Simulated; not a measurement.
# MgH2 (P4_2/mnm): V_Mg, q = 0, part 2 of 2

Aim: the structure, spin and electronic states of V_Mg in MgH2 (P4_2/mnm) with charge 0. The model is a cell of 72 host atoms with 1 Mg taken out.

Plane-wave PAW DFT, PBEsol; relaxation and single points of a defect supercell.

So far. Step 2 (Relaxing the atoms, PBEsol): Among the atoms that came to bonding distance: H54–H70 0.79 Å (from 2.74).

### 3. Levels and charges at this geometry

Level of this step: plane-wave PAW DFT, PBEsol; single point of a neutral defect supercell on the structure relaxed with PBEsol.

Defect states can disperse in a cell of this size, so the energy is taken again at a 2×2×2 shifted mesh, on the relaxed structure. This run also reports how far each state near the gap is spread.

The sampling is now a 2×2×2 shifted mesh.

File q0.point/input.yaml:

```yaml
crystal:
  checkpoint: "../q0.relax_smeared.run"
  host: checkpoint
basis:
  ecutwfc: 420
  xc_grid: 2
hamiltonian:
  xc: pbesol
kpoints:
  mp_grid: { grid: [2, 2, 2], shift: [0.5, 0.5, 0.5] }
scf:
  occupations: { method: fermi_dirac, width: 0.01 }
  max_iter: 80
output:
  forces: true
  eigenvalues: true
  charged_corrections:
    epsilon: [4.16, 4.16, 4.21]
    static_epsilon: [11.89, 11.89, 8.5]
    defect_position: [0.5, 0.5, 0.666667]
  eigenstates: { localisation: true }
  populations: true
  band_densities: [{ bands: [v1, v1] }, { bands: [c1, c1] }]
  write_density: true
  write_potential: true
  volumetric_format: npy
checkpoint:
  read: "../q0.relax_smeared.run"
  write: "../q0.point.run"
  compress: false
  write_wavefunctions: false
  write_every: 100000
```

The run is started by

```sh
$ dft run input.yaml --threads 4 --pin off --max-ram 7536MiB --backend cpu --events-out ev --progress --plain --runs-dir out
```

Numbers of over 12 decimals in the logs are rounded to 6 here.

Output:

```text
[...]
crystal.checkpoint: the structure is that of <dir>, a `relax` run, at its step 21: its result, under pbesol at a charge of 0 e; 71 atoms read, 0 with a starting moment; crystal.structure_sha256 for this input is
[...]
Crystal: 71 atoms, lattice volume = 723.489 Å³
Basis set: ecut = 420 eV, 14111 PW (Γ), exchange–correlation on 120×120×128 points (8 copies of the dense FFT grid, shifted against one another)
Bands: 210, of which v1, the nominal top of the filled ones, is band 139 counted from 1 (138 counted from 0)
Symmetry: 1 space group operations
[...]
k-points: 4 of 8 (time reversal used)
[...]
iter 1 solved again at ethr=8.84e-8 eV; its pass at ethr=3.10e-3 eV (dr2=2.46e-4 eV) is discarded
[...]
SCF iter   4: F=-44738.549016 eV  HF=-44738.549016 eV  |F-HF|=2.59e-9  |Δ(HF+E_count)|=   3.31e-7  Δρ=2.02e-6  dr2=2.25e-8  ethr=3.60e-11  ⟨swp⟩=14.8  Hψ=5765  notcnv=0
SCF 1 converged in 4 iterations: F = -44738.549016 eV  dr2 = 2.25e-8
[...]
SCF converged after 4 iterations
Free energy (F): -44738.549016 eV
[...]
Internal energy: -44738.549016 eV  (E = F + TS)
E sigma→0 (E₀):  -44738.549016 eV
Fermi energy:    3.623215 eV
[...]
--- Forces (eV/Å), atoms counted from 1 ---
  atom   1  Mg     0.00196166     0.00027411    -0.00196809
  atom   2  Mg    -0.00055699    -0.00412144     0.00336238
  [... 4 atoms left out ...]
  atom   7  Mg     0.00541707     0.00298892     0.00653770
  [... 5 atoms left out ...]
  atom  13  Mg     0.00391983     0.00147863    -0.00646602
  [... 1 atom left out ...]
  atom  15  H      0.00009084    -0.00391814    -0.00437168
  [... 12 atoms left out ...]
  atom  28  H      0.00288839    -0.00006440     0.00532820
  [... 5 atoms left out ...]
  atom  34  H     -0.00023878    -0.00394515    -0.00067079
  [... 13 atoms left out ...]
  atom  48  H     -0.00291329     0.00315673     0.00557524
  [... 5 atoms left out ...]
  atom  54  H     -0.00593727    -0.00273039    -0.00489111
  [... 1 atom left out ...]
  atom  56  Mg    -0.00417335    -0.00171263    -0.00061281
  [... 5 atoms left out ...]
  atom  62  Mg    -0.00002093     0.00268226    -0.00436266
  [... 7 atoms left out ...]
  atom  70  H      0.00130777     0.00579265     0.00573659
  [... 1 atom left out ...]
  max |Σ_I F_I| component: 7.07e-5 eV/Å
--- Band table (eV) ---
[...]
[... further k-points left out ...]
--- Löwdin populations: 71 sites ---
  site symbol       q [e]
     0     Mg      8.5629
     1     Mg      8.5585
  [... 4 atoms left out ...]
     6     Mg      8.5678
  [... 5 atoms left out ...]
    12     Mg      8.5740
  [... 1 atom left out ...]
    14      H      1.6102
  [... 12 atoms left out ...]
    27      H      1.6455
  [... 5 atoms left out ...]
    33      H      1.6373
  [... 13 atoms left out ...]
    47      H      1.6473
  [... 5 atoms left out ...]
    53      H      1.0706
  [... 1 atom left out ...]
    55     Mg      8.5829
  [... 5 atoms left out ...]
    61     Mg      8.5801
  [... 7 atoms left out ...]
    69      H      0.9402
  [... 1 atom left out ...]
  spilling = 0.007466 (of n_electrons = 278.000000)
--- Band densities, each state counted as filled ---
  window                                       electrons  max residual (eV)  cut levels
  bands: [v1, v1]                               2.000000             1.2e-9           0
  bands: [c1, c1]                               2.000000             2.2e-4           0
```

It took 41 s on 4 threads of Arm Neoverse V1, shared host; peak memory 2.7 GiB.

Under PBEsol at a 2×2×2 shifted mesh the largest force component on this structure is 0.01 eV/Å.

From eigenstates.tsv, first k-point; energies on the run's zero. The participation number counts the atoms that a state is spread over, of 71; bands count from 0.

| spin | band | energy (eV) | occupation | participation | largest share on | share |
| --- | --- | --- | --- | --- | --- | --- |
| both | 133 | 1.382 | 2.00 | 30.0 | H11 | 0.06 |
| both | 134 | 1.433 | 2.00 | 20.4 | H42 | 0.15 |
| both | 135 | 1.569 | 2.00 | 19.7 | H15 | 0.15 |
| both | 136 | 1.677 | 2.00 | 20.4 | H34 | 0.16 |
| both | 137 | 1.852 | 2.00 | 14.1 | H48 | 0.21 |
| both | 138 | 1.913 | 2.00 | 10.7 | H28 | 0.27 |
| both | 139 | 5.366 | 0.00 | 23.8 | Mg67 | 0.10 |
| both | 140 | 5.479 | 0.00 | 64.6 | Mg61 | 0.03 |
| both | 141 | 6.130 | 0.00 | 48.3 | H42 | 0.04 |
| both | 142 | 6.194 | 0.00 | 47.9 | Mg32 | 0.04 |
| both | 143 | 6.287 | 0.00 | 52.7 | H46 | 0.04 |

Under PBEsol at the first k-point of a 2×2×2 shifted mesh, the highest filled state is spread over 11 of 71 atoms, and the lowest empty one, 3.45 eV above it, is spread over 24 of 71 atoms.

Löwdin populations of the atoms near the centre, and their excess over far atoms of the same element, which can also hold differences between inequivalent host sites (the log counts sites from 0):

| atom | distance from the centre (Å) | electrons | excess |
| --- | --- | --- | --- |
| H70 | 1.39 | 0.940 | -0.734 |
| H54 | 1.77 | 1.071 | -0.604 |
| H15 | 1.85 | 1.610 | -0.064 |
| H28 | 2.01 | 1.645 | -0.029 |
| H48 | 2.03 | 1.647 | -0.027 |
| H34 | 2.04 | 1.637 | -0.037 |
| Mg62 | 2.83 | 8.580 | 0.014 |
| Mg56 | 3.13 | 8.583 | 0.016 |

Smooth density of the highest filled band in the ab plane at fractional z = 0.667, through the centre, with atoms of Mg and H within 0.45 Å of it.

Ten steps, logarithmic in the rise over the least value, from '0' (0.00 Å⁻³) to '9' (0.17 Å⁻³), each cell a mean:
```
1111001222210000000000000
0111002455421000000011000
1110014687531000000122100
0000124687531000000134210
0000134565310000000123200
0012333433100000000011000
0134432210000000000000000
1246532001111100000000000
1245531012221100000000000
0123310012221100000000000
0011100011211000000000000
0000000011100000000000000
0000001222110000000000000
0000012455421111100012210
0000024678642111100134321
0000025799753111000245421
0000024688642110001234320
0000023555431100011222210
0011112333210001222111000
0113310111000013442100000
0123310000000013542100000
0112210001110012331000000
0011100000101111110000000
1100000001001100000000000
```
Columns run along a (9.0 Å), rows up along b (9.0 Å). Atoms in or near the plane, at fractional coordinates: Mg at (0.02, 0.00), H at (0.36, 0.35), H at (0.15, 0.16), Mg at (0.00, 0.50), H at (0.34, 0.86), H at (0.14, 0.66), Mg at (0.49, 0.00), H at (0.85, 0.34), H at (0.65, 0.15), H at (0.84, 0.84).

Smooth density of the lowest empty band in the ab plane at fractional z = 0.667, through the centre, with atoms of Mg and H within 0.45 Å of it.

Values in Å⁻³, 13 rows by 16 columns, each cell a mean:
```
0.008 0.004 0.002 0.001 0.000 0.000 0.000 0.001 0.002 0.002 0.002 0.002 0.004 0.017 0.030 0.019
0.015 0.006 0.002 0.001 0.001 0.001 0.001 0.002 0.005 0.009 0.012 0.009 0.003 0.019 0.035 0.027
0.007 0.003 0.001 0.001 0.001 0.001 0.001 0.003 0.010 0.023 0.041 0.048 0.027 0.007 0.008 0.010
0.002 0.001 0.001 0.002 0.002 0.001 0.001 0.004 0.012 0.030 0.059 0.079 0.061 0.022 0.003 0.002
0.002 0.002 0.005 0.004 0.002 0.001 0.001 0.003 0.009 0.023 0.043 0.059 0.050 0.025 0.006 0.002
0.001 0.001 0.003 0.003 0.002 0.001 0.000 0.001 0.004 0.011 0.020 0.027 0.024 0.014 0.005 0.002
0.001 0.002 0.003 0.003 0.001 0.001 0.000 0.000 0.001 0.003 0.006 0.008 0.008 0.005 0.002 0.001
0.001 0.004 0.004 0.003 0.002 0.003 0.002 0.001 0.001 0.001 0.001 0.001 0.001 0.001 0.001 0.000
0.001 0.003 0.004 0.003 0.003 0.008 0.006 0.002 0.002 0.002 0.002 0.001 0.000 0.001 0.001 0.000
0.000 0.001 0.001 0.001 0.002 0.003 0.002 0.001 0.002 0.002 0.003 0.002 0.001 0.001 0.001 0.000
0.001 0.001 0.001 0.000 0.001 0.002 0.003 0.002 0.002 0.003 0.005 0.002 0.000 0.001 0.001 0.001
0.002 0.002 0.002 0.001 0.001 0.002 0.003 0.002 0.002 0.002 0.004 0.002 0.002 0.003 0.005 0.003
0.007 0.002 0.002 0.001 0.001 0.001 0.001 0.001 0.001 0.002 0.002 0.002 0.004 0.009 0.014 0.007
```
Columns run along a (9.0 Å), rows up along b (9.0 Å). Atoms in or near the plane, at fractional coordinates: Mg at (0.02, 0.00), H at (0.36, 0.35), H at (0.15, 0.16), Mg at (0.00, 0.50), H at (0.34, 0.86), H at (0.14, 0.66), Mg at (0.49, 0.00), H at (0.85, 0.34), H at (0.65, 0.15), H at (0.84, 0.84).

Valence density in the ab plane at fractional z = 0.667, through the centre, with atoms of Mg and H within 0.45 Å of it. It is the smooth field of the valence electrons, not physical close to the nuclei.

Ten steps, logarithmic in the rise over the least value, from '0' (0 e/Å³) to '9' (24 e/Å³), each cell a mean:
```
9730000000168720000000026
4310000111123200000011112
0000001233110000000122210
0000001233100000000134210
0000001122100000000123210
0001100111000000000111100
0012210000000000000000000
0123311000000000000000000
0123310000000000000000000
1111110000000000000000001
7411000000000000000000026
9720000000000000000000048
8610000000000000000000037
4200000011000000000011113
0000000122100000000122210
0000001234210000000124310
0000001122100000000123210
0000111111100000000111100
0011211000000001111000000
0013321000000012321000000
0123321000000012331000000
1112210000012111211000000
6521000000157621100000014
9840000000279830000000027
```
Columns run along a (9.0 Å), rows up along b (9.0 Å). Atoms in or near the plane, at fractional coordinates: Mg at (0.02, 0.00), H at (0.36, 0.35), H at (0.15, 0.16), Mg at (0.00, 0.50), H at (0.34, 0.86), H at (0.14, 0.66), Mg at (0.49, 0.00), H at (0.85, 0.34), H at (0.65, 0.15), H at (0.84, 0.84).

### 4. A twin run

The first relaxation is repeated from another random start, with a change in its input.

File q0.try0/input.yaml:

```yaml
crystal:
  lattice:
    - [8.95437031, 0.0, 0.0]
    - [0.0, 8.95437031, 0.0]
    - [0.0, 0.0, 9.0232221]
  atoms:
    - { symbol: Mg, position: [0.25, 0.25, 0.16666667] }
    - { symbol: Mg, position: [0.0, 0.0, 0.0] }
[... 12 atom lines left out ...]
    - { symbol: H, position: [0.34777188, 0.34777188, 0.66666667] }
[... 12 atom lines left out ...]
    - { symbol: H, position: [0.40222812, 0.59777188, 0.5] }
[... 4 atom lines left out ...]
    - { symbol: H, position: [0.34777188, 0.84777188, 0.66666667] }
    - { symbol: H, position: [0.40222812, 0.59777188, 0.83333333] }
    - { symbol: H, position: [0.15222812, 0.65222812, 0.66666667] }
[... 12 atom lines left out ...]
    - { symbol: H, position: [0.59777188, 0.40222812, 0.5] }
[... 2 atom lines left out ...]
    - { symbol: H, position: [0.84777188, 0.34777188, 0.66666667] }
[... 1 atom line left out ...]
    - { symbol: H, position: [0.65222812, 0.15222812, 0.66666667] }
    - { symbol: H, position: [0.59777188, 0.40222812, 0.83333333] }
[... 1 atom line left out ...]
    - { symbol: Mg, position: [0.5, 0.5, 0.0] }
[... 5 atom lines left out ...]
    - { symbol: Mg, position: [0.5, 0.5, 0.33333333] }
[... 7 atom lines left out ...]
    - { symbol: H, position: [0.65222812, 0.65222812, 0.66666667] }
    - { symbol: H, position: [0.59777188, 0.90222812, 0.83333333] }
  host:
    repeats: [2, 2, 3]
    atoms:
      - { symbol: Mg, position: [0.5, 0.5, 0.5] }
      - { symbol: Mg, position: [0.0, 0.0, 0.0] }
      - { symbol: H, position: [0.69554375, 0.69554375, 0.0] }
      - { symbol: H, position: [0.80445625, 0.19554375, 0.5] }
      - { symbol: H, position: [0.30445625, 0.30445625, 0.0] }
      - { symbol: H, position: [0.19554375, 0.80445625, 0.5] }
basis:
  ecutwfc: 420
  xc_grid: 2
hamiltonian:
  xc: pbesol
kpoints:
  mp_grid: { grid: [1, 1, 1], shift: [0.25, 0.25, 0.25] }
scf:
  occupations: { method: gaussian, width: 0.2 }
  max_iter: 80
output:
  forces: true
  charged_corrections:
    epsilon: [4.16, 4.16, 4.21]
    static_epsilon: [11.89, 11.89, 8.5]
    defect_position: [0.5, 0.5, 0.666667]
relax:
  f_tol: 0.02
  max_steps: 40
  random_displacement: { amplitude: 0.05, seed: 532 }
```

Output:

```text
[...]
Crystal: 71 atoms, lattice volume = 723.489 Å³
Basis set: ecut = 420 eV, 14111 PW (Γ), exchange–correlation on 120×120×128 points (8 copies of the dense FFT grid, shifted against one another)
Bands: 210, of which v1, the nominal top of the filled ones, is band 139 counted from 1 (138 counted from 0)
Symmetry: 1 space group operations
k-points: 1
[...]
SCF iter   1: F=—  HF=-44734.907685 eV  |F-HF|=—  |Δ(HF+E_count)|=         —  Δρ=1.13e-2  dr2=1.96e0  ethr=1.77e-3  ⟨swp⟩=6.0  Hψ=866  notcnv=0  defer=33
[...]
SCF iter   8: F=-44734.367672 eV  HF=-44734.367679 eV  |F-HF|=7.11e-6  |Δ(HF+E_count)|=   6.74e-6  Δρ=1.38e-5  dr2=8.86e-6  ethr=3.60e-9  ⟨swp⟩=4.0  Hψ=498  notcnv=0
SCF 1 converged in 8 iterations: F = -44734.367672 eV  dr2 = 8.86e-6
[...]
relax step   1: F+E_penalty+E_count = -44734.36767224 eV  Δ(F+E_penalty+E_count) = +0.000e0 eV  max|allowed force component| = 8.949e-1 eV/Å  Δτ_max = 0.0000 Å  (8 SCF iters, dr2 threshold 1.00e-5 eV, accepted)
[...]
relax step   2: F+E_penalty+E_count = -44734.83345645 eV  Δ(F+E_penalty+E_count) = -4.658e-1 eV  max|allowed force component| = 3.015e-1 eV/Å  Δτ_max = 0.1489 Å  (6 SCF iters, dr2 threshold 5.01e-5 eV, accepted)
[...]
relax step   5: F+E_penalty+E_count = -44735.01706244 eV  Δ(F+E_penalty+E_count) = -1.097e-3 eV  max|allowed force component| = 8.042e-3 eV/Å  Δτ_max = 0.0117 Å  (6 SCF iters, accepted)
NSCF: frozen V_eff on 1 k-points
[...]
SCF converged after 6 iterations
Free energy (F): -44735.017062 eV
[...]
atom  28  H     -0.00286398     0.00229384     0.00032947
  [... 5 atoms left out ...]
  atom  34  H     -0.00325307     0.00011420     0.00039663
  atom  35  H     -0.00034788    -0.00069538     0.00036692
  [... 12 atoms left out ...]
  atom  48  H      0.00110425    -0.00496487    -0.00466819
  [... 4 atoms left out ...]
  atom  53  H      0.00002115     0.00054155     0.00194579
  atom  54  H      0.00284144     0.00110619    -0.00426810
  [... 1 atom left out ...]
  atom  56  Mg    -0.00371983    -0.00070464     0.00804220
  [... 5 atoms left out ...]
  atom  62  Mg     0.00079939    -0.00063913     0.00520945
  [... 7 atoms left out ...]
  atom  70  H      0.00337057     0.00470065    -0.00097713
  [... 1 atom left out ...]
  max |Σ_I F_I| component: 2.01e-5 eV/Å
--- Band table (eV) ---
[...]
--- Relaxed structure (5 steps of the walk, 5 accepted, 0 SCFs on fresh bases) ---
  F+E_penalty+E_count = -44735.01706244 eV   max|allowed force component| = 8.042e-3 eV/Å
  atoms:
    - { symbol: Mg, position: [0.249109, 0.248573, 0.167163] }
    - { symbol: Mg, position: [0.000182, -0.000357, 0.000558] }
    [... 12 atoms left out ...]
    - { symbol: H, position: [0.361618, 0.360805, 0.667145] }
    [... 12 atoms left out ...]
    - { symbol: H, position: [0.399813, 0.602639, 0.497967] }
    [... 5 atoms left out ...]
    - { symbol: H, position: [0.402087, 0.604419, 0.835731] }
    - { symbol: H, position: [0.145402, 0.657195, 0.667078] }
    [... 12 atoms left out ...]
    - { symbol: H, position: [0.602863, 0.399391, 0.499120] }
    [... 4 atoms left out ...]
    - { symbol: H, position: [0.658299, 0.144125, 0.666903] }
    - { symbol: H, position: [0.601757, 0.397211, 0.837176] }
    [... 1 atom left out ...]
    - { symbol: Mg, position: [0.500915, 0.500047, -0.006775] }
    [... 5 atoms left out ...]
    - { symbol: Mg, position: [0.500284, 0.499609, 0.341120] }
    [... 7 atoms left out ...]
    - { symbol: H, position: [0.637525, 0.637808, 0.667756] }
    [... 1 atom left out ...]
[key lines of the parts left out:]
Fermi energy:    1.868453 eV
```

Run time: 27 s. Hardware: 4 threads; peak memory 1 GiB.

The run converged with other settings, drawn as a test and not checked for convergence; the results below rest on the first set.

What was changed: wide smearing.

Its energy stands 3.535 eV above that of the sound run, in free energy, which holds the smearing's entropy term.

From the caveats of place-levels on the PBEsol run of this state at a 2×2×2 shifted mesh, each cut to its opening words:

- charge 0: its alignment with the host at atomic sites is doubtful: the mean over the far sites moves by +0.0598 eV from their farther parts to their nearer, more than [...]
- charge 0: the far atoms show a dipole or second moment of the defect's charge, for which the correction takes or leaves out 0.149 eV: further moments aren't read, and [...]
- charge 0: its displacements don't fall off away from the defect: farther atoms stand 0.086 Å off the host's places

### 5. Outcome

* charge: 0
* total moment: none, the run has no spin polarisation
* energy gained in the first finished relaxation of this state as set up: 4.31 eV, from the randomly displaced start
* largest displacement from the ideal sites: 2.60 Å
* atoms nearest to the centre: H 1.39, H 1.77, H 1.85, H 2.01, H 2.03, H 2.04 Å
* highest filled state at the first k-point: spread over 11 of 71 atoms
* lowest empty state at the first k-point: 3.45 eV above it, spread over 24 of 71 atoms

In words: At charge 0 the cell relaxes by 4.31 eV from its start (a figure that depends in part on that start) in its first finished relaxation; after the last one (PBEsol) atoms stand up to 2.60 Å from the ideal sites; at the first k-point the highest filled state is spread over 11 of 71 atoms and the lowest empty one lies 3.45 eV above it. place-levels (PBEsol) holds charge 0 at 0 μB (lowest) and 2 μB (2.01 eV over the lowest), and puts (+1/0) at 0.73 eV and (0/−1) at 4.00 eV (no change of the lowest state) above the valence top, with a gap of 3.47 eV. The energy fell by 4.305 eV from the randomly displaced start; against the sites as typed, H70 ends farthest off, by 2.60 Å, once the mean shift is taken out. Fixed occupations did not converge here, and a width of 0.01 eV did. Limits: the images are only 9.0 Å apart; PBEsol makes the gap too small and tends to spread out bound carriers.

[Logs are printed without paths, hosts, clocks, repeated set-up lines and the standing remarks that a program may print on its own settings, such as how far it seeks lower states.]

[Hosts, paths, dates, database ids (printed as entryN), source tags and the programs' standing remarks are cut or masked in the printed files.]

[A defect's name tells the site on which it was built; relaxed atoms can leave that site.]

[For some hosts the program warned that the k-mesh of the response run may be too coarse for force constants and the static dielectric constant; such warnings are not shown here.]
